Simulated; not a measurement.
**Ga_C (0) in a 128-atom cell of C (Fd-3m)**

Wanted: the geometry of Ga_C at charge 0 in C (Fd-3m), and the states that it brings. We take a cell of 128 host atoms with 1 C taken out and 1 Ga put in.

Calculated with an electronic-structure code; plane-wave PAW DFT, PBEsol; relaxation and single points of a defect supercell.

### 1. Starting point

The cell holds 128 atoms: 127 C and 1 Ga. Its edges and angles: a = 10.052 Å, b = 10.052 Å, c = 10.052 Å, α = 60.0°, β = 60.0°, γ = 60.0°. It derives from C (space group Fd-3m). Nearest the centre at fractional (0.500, 0.500, 0.500): Ga85 at 0.00 Å, C86 at 1.54 Å, C54 at 1.54 Å, C78 at 1.54 Å, C84 at 1.54 Å, C53 at 2.51 Å, C55 at 2.51 Å, C83 at 2.51 Å.

Screening for the image-charge correction: ε∞ = 5.87, ε0 = 5.87, from a response run on this crystal (DFPT, PBEsol) at that run's own cell.

The cell's shortest repeat is 10.1 Å.

Spin is on, and the cell's moment is fixed at 1 μB.

### 2. Relaxing the atoms, PBEsol

Each atom starts 0.05 Å or so off its site in a random direction: a symmetric start keeps its symmetry, and would miss off-centre moves and Jahn–Teller distortions. Forces are taken at one point at (¼, ¼, ¼). The electron count is odd, so at least one spin is unpaired; this run locks the moment at 1 μB.

Contents of q0_M1.relax/input.yaml:

```yaml
crystal:
  lattice:
    - [0.0, 7.10752372, 7.10752372]
    - [7.10752372, 0.0, 7.10752372]
    - [7.10752372, 7.10752372, 0.0]
  atoms:
    - { symbol: C, position: [0.0, 0.0, 0.0] }
    - { symbol: C, position: [0.0625, 0.0625, 0.0625] }
[... 19 atom lines left out ...]
    - { symbol: C, position: [0.0625, 0.5625, 0.5625] }
[... 1 atom line left out ...]
    - { symbol: C, position: [0.0625, 0.5625, 0.8125] }
[... 21 atom lines left out ...]
    - { symbol: C, position: [0.3125, 0.3125, 0.5625] }
    - { symbol: C, position: [0.25, 0.25, 0.75] }
    - { symbol: C, position: [0.3125, 0.3125, 0.8125] }
[... 3 atom lines left out ...]
    - { symbol: C, position: [0.3125, 0.5625, 0.3125] }
    - { symbol: C, position: [0.25, 0.5, 0.5] }
    - { symbol: C, position: [0.3125, 0.5625, 0.5625] }
    - { symbol: C, position: [0.25, 0.5, 0.75] }
    - { symbol: C, position: [0.3125, 0.5625, 0.8125] }
[... 2 atom lines left out ...]
    - { symbol: C, position: [0.25, 0.75, 0.25] }
    - { symbol: C, position: [0.3125, 0.8125, 0.3125] }
    - { symbol: C, position: [0.25, 0.75, 0.5] }
    - { symbol: C, position: [0.3125, 0.8125, 0.5625] }
    - { symbol: C, position: [0.25, 0.75, 0.75] }
[... 6 atom lines left out ...]
    - { symbol: C, position: [0.5625, 0.0625, 0.5625] }
[... 1 atom line left out ...]
    - { symbol: C, position: [0.5625, 0.0625, 0.8125] }
[... 3 atom lines left out ...]
    - { symbol: C, position: [0.5625, 0.3125, 0.3125] }
    - { symbol: C, position: [0.5, 0.25, 0.5] }
    - { symbol: C, position: [0.5625, 0.3125, 0.5625] }
    - { symbol: C, position: [0.5, 0.25, 0.75] }
    - { symbol: C, position: [0.5625, 0.3125, 0.8125] }
[... 1 atom line left out ...]
    - { symbol: C, position: [0.5625, 0.5625, 0.0625] }
    - { symbol: C, position: [0.5, 0.5, 0.25] }
    - { symbol: C, position: [0.5625, 0.5625, 0.3125] }
    - { symbol: Ga, position: [0.5, 0.5, 0.5] }
    - { symbol: C, position: [0.5625, 0.5625, 0.5625] }
    - { symbol: C, position: [0.5, 0.5, 0.75] }
    - { symbol: C, position: [0.5625, 0.5625, 0.8125] }
[... 1 atom line left out ...]
    - { symbol: C, position: [0.5625, 0.8125, 0.0625] }
    - { symbol: C, position: [0.5, 0.75, 0.25] }
    - { symbol: C, position: [0.5625, 0.8125, 0.3125] }
    - { symbol: C, position: [0.5, 0.75, 0.5] }
    - { symbol: C, position: [0.5625, 0.8125, 0.5625] }
[... 7 atom lines left out ...]
    - { symbol: C, position: [0.8125, 0.0625, 0.5625] }
[... 4 atom lines left out ...]
    - { symbol: C, position: [0.75, 0.25, 0.25] }
    - { symbol: C, position: [0.8125, 0.3125, 0.3125] }
    - { symbol: C, position: [0.75, 0.25, 0.5] }
    - { symbol: C, position: [0.8125, 0.3125, 0.5625] }
    - { symbol: C, position: [0.75, 0.25, 0.75] }
[... 2 atom lines left out ...]
    - { symbol: C, position: [0.8125, 0.5625, 0.0625] }
    - { symbol: C, position: [0.75, 0.5, 0.25] }
    - { symbol: C, position: [0.8125, 0.5625, 0.3125] }
    - { symbol: C, position: [0.75, 0.5, 0.5] }
[... 5 atom lines left out ...]
    - { symbol: C, position: [0.75, 0.75, 0.25] }
[... 4 atom lines left out ...]
    - { symbol: C, position: [0.8125, 0.8125, 0.8125] }
  host:
    repeats: [4, 4, 4]
    atoms:
      - { symbol: C, position: [0.0, 0.0, 0.0] }
      - { symbol: C, position: [0.25, 0.25, 0.25] }
basis:
  ecutwfc: 420
  xc_grid: 2
hamiltonian:
  xc: pbesol
  pseudopotentials: { kind: paw, paw: { folder: soft_1 }, xc_functional: pbe }
kpoints:
  mp_grid: { grid: [1, 1, 1], shift: [0.25, 0.25, 0.25] }
magnetization:
  spin_polarized: true
  initial_magnetization: 1
  spin_locking: { lock_magnetization: hard }
scf:
  occupations: { method: fixed }
  max_iter: 80
output:
  forces: true
  charged_corrections:
    epsilon: 5.87
    static_epsilon: 5.87
    defect_position: [0.5, 0.5, 0.5]
relax:
  f_tol: 0.02
  max_steps: 80
  random_displacement: { amplitude: 0.05, seed: 3443 }
checkpoint:
  write: "../q0_M1.relax.run"
  compress: false
  write_wavefunctions: true
  write_every: 100000
```

On the command line:

```
> dft run input.yaml --threads 4 --pin off --max-ram 7536MiB --backend cpu --events-out ev --progress --plain --runs-dir out
```

Numbers of over 12 decimals in the logs are rounded to 6 here.

The program printed:

```text
[... repeated set-up lines and file paths are left out, and long positions are rounded to six places ...]
Engine: dft, aarch64-unknown-linux-gnu
Pseudopotentials: kind: paw
Pseudopotential: C, paw, valence charge 4, recommended cutoff 420 eV (normal), soft_1/C.paw
Pseudopotential: Ga, paw, valence charge 13, recommended cutoff 420 eV (normal), soft_1/Ga.paw
Functional definition: PBEsol
  exchange = pbesol_x
  correlation = pbesol_c
Crystal: 128 atoms, lattice volume = 718.100 Å³
Basis set: ecut = 420 eV, 14163 PW (Γ), exchange–correlation on 144×144×144 points (8 copies of the dense FFT grid, shifted against one another)
Bands: 389, of which v1, the nominal top of the filled ones, is band 261 counted from 1 (260 counted from 0)
Symmetry: 1 space group operations
k-points: 1
Non-local potential: C, projectors of the file, l = 0: 2, l = 1: 2, l = 2: 1
Non-local potential: Ga, projectors of the file, l = 0: 2, l = 1: 2, l = 2: 3, l = 3: 1
PAW form: soft (Blöchl's): semilocal exchange-correlation on the pseudo side does not see the compensation charge
PAW frozen core: C, regenerated for the run's functional, and the local potential with it (the file was generated under x = pbe(κ = 0.804, μ = 0.219515), c = pbe(β = 0.066725))
PAW frozen core: Ga, regenerated for the run's functional, and the local potential with it (the file was generated under x = pbe(κ = 0.804, μ = 0.219515), c = pbe(β = 0.066725))
PAW one-centre angular grid: C, 110 points (default); XC on 64 Gauss nodes
PAW one-centre angular grid: Ga, 590 points (default); XC on 64 Gauss nodes
Initial density: superposition of atomic densities (chi_scale 0.1, normalization cell, long waves kept (reshape's long-wave potential 0.33 eV rms))
Starting moments: Σ|m| = 1 μB on 128 of 128 sites
Initial wavefunctions: pseudopotential atomic-orbital guess
Functional: x = pbesol(κ = 0.804, μ = 0.123457), c = pbesol(β = 0.046)
SCF iter   1: F=—  HF=-35089.607937 eV  |F-HF|=—  |Δ(HF+E_count)|=         —  Δρ=7.27e-2 (↑7.27e-2 ↓7.21e-2)  dr2=1.26e2  dr2_m=8.93e-3  M=1.000 μB ∫|m|=1.002 μB  β_m=0.30  ethr=3.10e-3  ⟨swp⟩=4.0  Hψ=2640  notcnv=0  defer=238
preconditioner: auto → Resta (q_TF=auto, 2.586 Å⁻¹)  ε∞=4.3  [insulator: Δε(μ)=0.201 eV  Ē_g=17.428 eV  n_scr=180 (ndim 8)  ℏωp=31.6 eV  f_vac=0.000  ε∞_Penn≈4.3]
spin=Collinear: Resta preconditioning applied to the charge; magnetization (m = ρ↑ − ρ↓) channel mixes plain (no charge-response kernel on spin).
SCF iter   2: F=—  HF=-35067.157420 eV  |F-HF|=—  |Δ(HF+E_count)|=    2.25e1  Δρ=5.20e-2 (↑5.20e-2 ↓5.14e-2)  dr2=6.20e1  dr2_m=3.98e-3  M=1.000 μB ∫|m|=1.009 μB  β_m=0.65  ethr=3.10e-3  ⟨swp⟩=2.0  Hψ=1290  notcnv=0  defer=244
SCF iter   3: F=—  HF=-35044.764599 eV  |F-HF|=—  |Δ(HF+E_count)|=    2.24e1  Δρ=6.77e-3 (↑6.16e-3 ↓6.77e-3)  dr2=8.52e-1  dr2_m=2.13e-2  M=1.000 μB ∫|m|=1.049 μB  β_m=0.66  ethr=3.10e-3  ⟨swp⟩=3.0  Hψ=1081  notcnv=0  defer=247
SCF iter   4: F=—  HF=-35044.659089 eV  |F-HF|=—  |Δ(HF+E_count)|=   1.06e-1  Δρ=3.62e-3 (↑3.13e-3 ↓3.62e-3)  dr2=1.84e-1  dr2_m=3.17e-3  M=1.000 μB ∫|m|=1.052 μB  β_m=0.62  ethr=1.64e-4  ⟨swp⟩=2.5  Hψ=1286  notcnv=0  defer=252
SCF iter   5: F=—  HF=-35044.623357 eV  |F-HF|=—  |Δ(HF+E_count)|=   3.57e-2  Δρ=1.08e-3 (↑1.07e-3 ↓1.08e-3)  dr2=2.00e-2  dr2_m=7.77e-5  M=1.000 μB ∫|m|=1.055 μB  β_m=0.66  ethr=3.53e-5  ⟨swp⟩=2.5  Hψ=1029  notcnv=0  defer=253
SCF iter   6: F=—  HF=-35044.629074 eV  |F-HF|=—  |Δ(HF+E_count)|=   5.72e-3  Δρ=4.88e-4 (↑4.19e-4 ↓4.88e-4)  dr2=3.43e-3  dr2_m=9.58e-5  M=1.000 μB ∫|m|=1.057 μB  β_m=0.71  ethr=3.83e-6  ⟨swp⟩=2.5  Hψ=1020  notcnv=0  defer=253
SCF iter   7: F=—  HF=-35044.630191 eV  |F-HF|=—  |Δ(HF+E_count)|=   1.12e-3  Δρ=8.87e-5 (↑8.84e-5 ↓8.87e-5)  dr2=1.13e-4  dr2_m=2.34e-6  M=1.000 μB ∫|m|=1.059 μB  β_m=0.75  ethr=6.58e-7  ⟨swp⟩=3.0  Hψ=1299  notcnv=0  defer=253
SCF iter   8: F=—  HF=-35044.630300 eV  |F-HF|=—  |Δ(HF+E_count)|=   1.09e-4  Δρ=2.93e-5 (↑2.10e-5 ↓2.93e-5)  dr2=1.15e-5  dr2_m=6.29e-7  M=1.000 μB ∫|m|=1.059 μB  β_m=0.80  ethr=2.17e-8  ⟨swp⟩=2.0  Hψ=1060  notcnv=0  defer=253
SCF iter   9: F=—  HF=-35044.630306 eV  |F-HF|=—  |Δ(HF+E_count)|=   6.62e-6  Δρ=1.52e-5 (↑9.39e-6 ↓1.52e-5)  dr2=3.43e-6  dr2_m=1.88e-7  M=1.000 μB ∫|m|=1.059 μB  β_m=0.82  ethr=1.92e-9  ⟨swp⟩=4.0  Hψ=1780  notcnv=0
SCF iter  10: F=-35044.630306 eV  HF=-35044.630306 eV  |F-HF|=2.25e-7  |Δ(HF+E_count)|=   5.70e-9  Δρ=3.61e-6 (↑3.61e-6 ↓3.56e-6)  dr2=3.19e-7  dr2_m=5.18e-9  M=1.000 μB ∫|m|=1.059 μB  ethr=6.59e-10  ⟨swp⟩=3.0  Hψ=1356  notcnv=0
SCF 1 converged in 10 iterations: F = -35044.630306 eV  dr2 = 3.19e-7
  greatest PAW one-centre occupation: 0.998 electrons in one spin orbital (limit 2), on the Ga atom at site 84 (counted from 0), in its partial waves of l = 2
relax step   1: F+E_penalty+E_count = -35044.63030609 eV  Δ(F+E_penalty+E_count) = +0.000e0 eV  max|allowed force component| = 1.126e1 eV/Å  Δτ_max = 0.0000 Å  (10 SCF iters, dr2 threshold 1.00e-5 eV, accepted)
[... the SCF cycles and remarks between the steps are left out from here to the last step ...]
relax step   2: F+E_penalty+E_count = -35054.91004917 eV  Δ(F+E_penalty+E_count) = -1.028e1 eV  max|allowed force component| = 4.732e0 eV/Å  Δτ_max = 0.1289 Å  (7 SCF iters, dr2 threshold 1.00e-4 eV, accepted)
relax step   3: F+E_penalty+E_count = -35056.77547066 eV  Δ(F+E_penalty+E_count) = -1.865e0 eV  max|allowed force component| = 2.338e0 eV/Å  Δτ_max = 0.2000 Å  (7 SCF iters, dr2 threshold 1.00e-4 eV, accepted)
relax step   4: F+E_penalty+E_count = -35057.26393332 eV  Δ(F+E_penalty+E_count) = -4.885e-1 eV  max|allowed force component| = 8.254e-1 eV/Å  Δτ_max = 0.1178 Å  (8 SCF iters, dr2 threshold 1.00e-4 eV, accepted)
relax step   5: F+E_penalty+E_count = -35056.02376344 eV  Δ(F+E_penalty+E_count) = +1.240e0 eV  max|allowed force component| = 3.070e0 eV/Å  Δτ_max = 0.1481 Å  (7 SCF iters, dr2 threshold 8.49e-5 eV, rejected (line search))
relax step   6: F+E_penalty+E_count = -35057.30553261 eV  Δ(F+E_penalty+E_count) = -4.160e-2 eV  max|allowed force component| = 7.222e-2 eV/Å  Δτ_max = 0.0267 Å  (10 SCF iters, accepted)
relax step   7: F+E_penalty+E_count = -35057.30688278 eV  Δ(F+E_penalty+E_count) = -1.350e-3 eV  max|allowed force component| = 2.557e-2 eV/Å  Δτ_max = 0.0023 Å  (6 SCF iters, accepted)
relax step   8: F+E_penalty+E_count = -35057.30697291 eV  Δ(F+E_penalty+E_count) = -9.013e-5 eV  max|allowed force component| = 8.953e-3 eV/Å  Δτ_max = 0.0010 Å  (5 SCF iters, accepted)
relax step   9: F+E_penalty+E_count = -35057.30698197 eV  Δ(F+E_penalty+E_count) = -9.063e-6 eV  max|allowed force component| = 4.802e-3 eV/Å  Δτ_max = 0.0004 Å  (4 SCF iters, accepted)
relax step  10: F+E_penalty+E_count = -35057.30698551 eV  Δ(F+E_penalty+E_count) = -3.538e-6 eV  max|allowed force component| = 3.011e-3 eV/Å  Δτ_max = 0.0003 Å  (5 SCF iters, accepted)
relax step  11: F+E_penalty+E_count = -35057.30698833 eV  Δ(F+E_penalty+E_count) = -2.818e-6 eV  max|allowed force component| = 3.297e-3 eV/Å  Δτ_max = 0.0003 Å  (6 SCF iters, accepted)
SCF iter   1: F=—  HF=-35057.307709 eV  |F-HF|=—  |Δ(HF+E_count)|=         —  Δρ=1.12e-4 (↑1.74e-5 ↓1.12e-4)  dr2=1.77e-4  dr2_m=1.90e-5  M=1.000 μB ∫|m|=1.078 μB  β_m=0.30  ethr=3.25e-7  ⟨swp⟩=3.0  Hψ=946  notcnv=0  defer=241
SCF iter   2: F=—  HF=-35057.307693 eV  |F-HF|=—  |Δ(HF+E_count)|=   1.61e-5  Δρ=2.91e-5 (↑1.51e-5 ↓2.91e-5)  dr2=7.35e-6  dr2_m=1.49e-6  M=1.000 μB ∫|m|=1.078 μB  β_m=0.34  ethr=3.41e-8  ⟨swp⟩=2.0  Hψ=846  notcnv=0  defer=241
SCF iter   3: F=—  HF=-35057.306992 eV  |F-HF|=—  |Δ(HF+E_count)|=   7.01e-4  Δρ=1.44e-5 (↑9.56e-6 ↓1.44e-5)  dr2=1.75e-6  dr2_m=3.84e-7  M=1.000 μB ∫|m|=1.078 μB  β_m=0.56  ethr=1.41e-9  ⟨swp⟩=2.0  Hψ=640  notcnv=0  defer=241
SCF iter   4: F=—  HF=-35057.306992 eV  |F-HF|=—  |Δ(HF+E_count)|=   2.70e-7  Δρ=2.49e-6 (↑2.49e-6 ↓2.08e-6)  dr2=1.46e-7  dr2_m=2.69e-9  M=1.000 μB ∫|m|=1.078 μB  β_m=0.57  ethr=3.36e-10  ⟨swp⟩=2.5  Hψ=998  notcnv=0  defer=241
iter 5 did not close the SCF: its close was put off for a magnetic moment that had not settled (scf_convergence_deferred on its scf_iter line)
SCF iter   5: F=-35057.306992 eV  HF=-35057.306992 eV  |F-HF|=1.30e-9  |Δ(HF+E_count)|=   1.86e-8  Δρ=7.53e-7 (↑7.53e-7 ↓6.54e-7)  dr2=5.63e-9  dr2_m=1.11e-9  M=1.000 μB ∫|m|=1.078 μB  β_m=0.78  ethr=1.92e-11  ⟨swp⟩=3.5  Hψ=1662  notcnv=0
SCF iter   6: F=-35057.306992 eV  HF=-35057.306992 eV  |F-HF|=2.50e-9  |Δ(HF+E_count)|=  8.37e-10  Δρ=3.84e-7 (↑1.20e-7 ↓3.84e-7)  dr2=2.93e-9  dr2_m=1.98e-10  M=1.000 μB ∫|m|=1.078 μB  ethr=1.08e-12  ⟨swp⟩=1.0  Hψ=1830  notcnv=0
SCF 12 converged in 6 iterations: F = -35057.306992 eV  dr2 = 2.93e-9
relax step  12: F+E_penalty+E_count = -35057.30699188 eV  Δ(F+E_penalty+E_count) = -3.549e-6 eV  max|allowed force component| = 5.434e-3 eV/Å  Δτ_max = 0.0004 Å  (6 SCF iters, accepted)
NSCF: frozen V_eff on 1 k-points
the band table was solved once a step of the walk had ended and its energy, with any forces and stress, was formed, with the checks that follow a solve (3595 applications of the Hamiltonian). They found nothing against the state; [...]
SCF converged after 6 iterations
Stability checked in part: among states of this total moment the steps that led to this state did not find it unstable. No probe was made; neither looks for a lower state of another moment (fixed_total_moment; see scf.lower_state_search)
Magnetization: 1.0000 μB (261.0000 up, 260.0000 down)
Absolute magnetization: 1.0824 μB (∫|ρ↑−ρ↓|, with the PAW one-centre terms)
Spin contamination: 0.0008 ħ² per cell (⟨S²⟩ above its minimum at these occupations)
Per-site moments (μB) at R_I (Å): [(0.000241782, 0.634250), (0.00135762, 0.634056), (0.00024138, 0.633821), [... 125 left out ...]
Free energy (F): -35057.306992 eV
Harris-Foulkes:  -35057.306992 eV  (|F-HF|=2.50e-9)
Internal energy: -35057.306992 eV  (E = F + TS)
E sigma→0 (E₀):  -35057.306992 eV
Fermi energy:    14.119647 (↑ 14.044215, ↓ 14.119647) eV
--- Per-component energies (eV) ---
  E_band       = 2372.551257
  E_kinetic    = 11602.065048
  E_local      = -8303.680790  (includes V_loc(G=0)·N_el)
  E_nonlocal   = 2829.334033
  E_hartree    = 2594.338076
  E_xc         = -6105.124185
  E_vxc        = -7542.650217  (∫ρ·V_xc dr)
  E_paw        = -14156.902486  (= ΣΔE_a)
  E_vpaw       = -1401.195192  (= ΣTr[D̂ρ^β])
  E_aug_tail   = 0.002376  (compensation charges beyond the density's cutoff)
  E_ewald      = -23520.881804
  E_core_change = 3.542741  (= ΣΔE_core)
  E_smearing   = -0.000000  (= −TS)
  E_closure    = 0.000000  (closes the sum)
  Σ components = -35057.306992   (vs F -35057.306992, Δ=0.00e0)
--- Forces (eV/Å), atoms counted from 1 ---
  atom   1  C      0.00022488     0.00011505    -0.00004379
  atom   2  C     -0.00001285     0.00001666    -0.00008899
  [... 50 atoms left out ...]
  atom  53  C     -0.00123481     0.00023633     0.00027381
  atom  54  C      0.00254578    -0.00002069    -0.00226654
  atom  55  C     -0.00061900     0.00086172     0.00047735
  [... 5 atoms left out ...]
  atom  61  C     -0.00088749     0.00080949     0.00151388
  [... 16 atoms left out ...]
  atom  78  C      0.00227239     0.00096833     0.00141630
  atom  79  C     -0.00183088     0.00130956    -0.00055559
  [... 4 atoms left out ...]
  atom  84  C      0.00171693     0.00345876     0.00072357
  atom  85  Ga    -0.00211588    -0.00543442    -0.00159785
  atom  86  C     -0.00064362     0.00146364     0.00130560
  atom  87  C     -0.00027113     0.00045431     0.00022374
  [... 41 atoms left out ...]
  max |Σ_I F_I| component: 3.10e-5 eV/Å
--- Band table (eV) ---
  k-point 0 ↑: bands = ["-7.9240", "-7.0601", "-6.5330", "-6.5083", [... 381 left out ...] "24.6051", "24.6118", "24.6470", "24.6656"]
  k-point 0 ↓: bands = ["-7.9135", "-7.0496", "-6.5155", "-6.4983", [... 381 left out ...] "24.6174", "24.6213", "24.6587", "24.6798"]
--- Relaxed structure (12 steps of the walk, 11 accepted, 0 SCFs on fresh bases) ---
  F+E_penalty+E_count = -35057.30699188 eV   max|allowed force component| = 5.434e-3 eV/Å
  atoms:
    - { symbol: C, position: [-0.000123, -0.000349, 0.000208] }
    - { symbol: C, position: [0.062456, 0.062087, 0.062785] }
    [... 50 atoms left out ...]
    - { symbol: C, position: [0.243714, 0.500790, 0.501781] }
    - { symbol: C, position: [0.282721, 0.569469, 0.574294] }
    - { symbol: C, position: [0.242642, 0.501303, 0.754309] }
    [... 5 atoms left out ...]
    - { symbol: C, position: [0.245163, 0.752414, 0.501494] }
    [... 16 atoms left out ...]
    - { symbol: C, position: [0.572139, 0.280827, 0.572406] }
    - { symbol: C, position: [0.499909, 0.246725, 0.752509] }
    [... 4 atoms left out ...]
    - { symbol: C, position: [0.574002, 0.569442, 0.283009] }
    - { symbol: Ga, position: [0.499155, 0.503012, 0.499516] }
    - { symbol: C, position: [0.572611, 0.571528, 0.572937] }
    - { symbol: C, position: [0.501250, 0.501690, 0.753608] }
    [... 41 atoms left out ...]
```

The job ended after 7.5 min (4 threads of Arm Neoverse V1, shared host; peak memory 3.4 GiB; 29 min of CPU time).

Relaxation path:

| step | energy less that of the first step (eV) | largest force component (eV/Å) |
| --- | --- | --- |
| 1 | 0.0000 | 11.2558 |
| 2 | -10.2797 | 4.7317 |
| 3 | -12.1452 | 2.3378 |
| 4 | -12.6336 | 0.8254 |
| 5 | -11.3935 | 3.0702 |
| 6 | -12.6752 | 0.0722 |
| 7 | -12.6766 | 0.0256 |
| 8 | -12.6767 | 0.0090 |
| 9 | -12.6767 | 0.0048 |
| 10 | -12.6767 | 0.0030 |
| 11 | -12.6767 | 0.0033 |
| 12 | -12.6767 | 0.0054 |

Relaxation step 5 was tried and not accepted.

The atoms that moved most (Å, from the sites as typed, ahead of the random displacement, the mean shift of all atoms taken out):

| atom | dx | dy | dz | length |
| --- | --- | --- | --- | --- |
| C78 | -0.154 | 0.138 | -0.154 | 0.258 |
| C84 | -0.160 | -0.129 | 0.134 | 0.245 |
| C54 | 0.134 | -0.129 | -0.159 | 0.245 |
| C86 | 0.139 | 0.145 | 0.139 | 0.244 |
| C55 | 0.040 | -0.023 | -0.040 | 0.061 |
| C115 | -0.040 | -0.023 | 0.040 | 0.061 |
| C93 | 0.036 | 0.023 | 0.036 | 0.056 |
| C87 | 0.038 | 0.033 | 0.024 | 0.056 |

The largest force component ends at 0.0054 eV/Å, within the tolerance of 0.02 eV/Å. The energy fell by 12.68 eV, counted from the randomly displaced start.

Neighbours of Ga85 at the end:

| atom | distance (Å) |
| --- | --- |
| C86 | 1.768 |
| C54 | 1.777 |
| C84 | 1.778 |
| C78 | 1.824 |
| C91 | 2.530 |
| C61 | 2.530 |
| C93 | 2.538 |
| C87 | 2.558 |
| C117 | 2.558 |
| C79 | 2.560 |
| C109 | 2.560 |
| C53 | 2.567 |
| C83 | 2.568 |
| C55 | 2.570 |
| C115 | 2.570 |
| C77 | 2.579 |

(Continued in part 2 of 2.)

[Logs are printed without paths, hosts, clocks, repeated set-up lines and the standing remarks that a program may print on its own settings, such as how far it seeks lower states.]

[Hosts, paths, dates, database ids (printed as entryN), source tags and the programs' standing remarks are cut or masked in the printed files.]

[A defect's name tells the site on which it was built; relaxed atoms can leave that site.]

[For some hosts the program warned that the k-mesh of the response run may be too coarse for force constants and the static dielectric constant; such warnings are not shown here.]
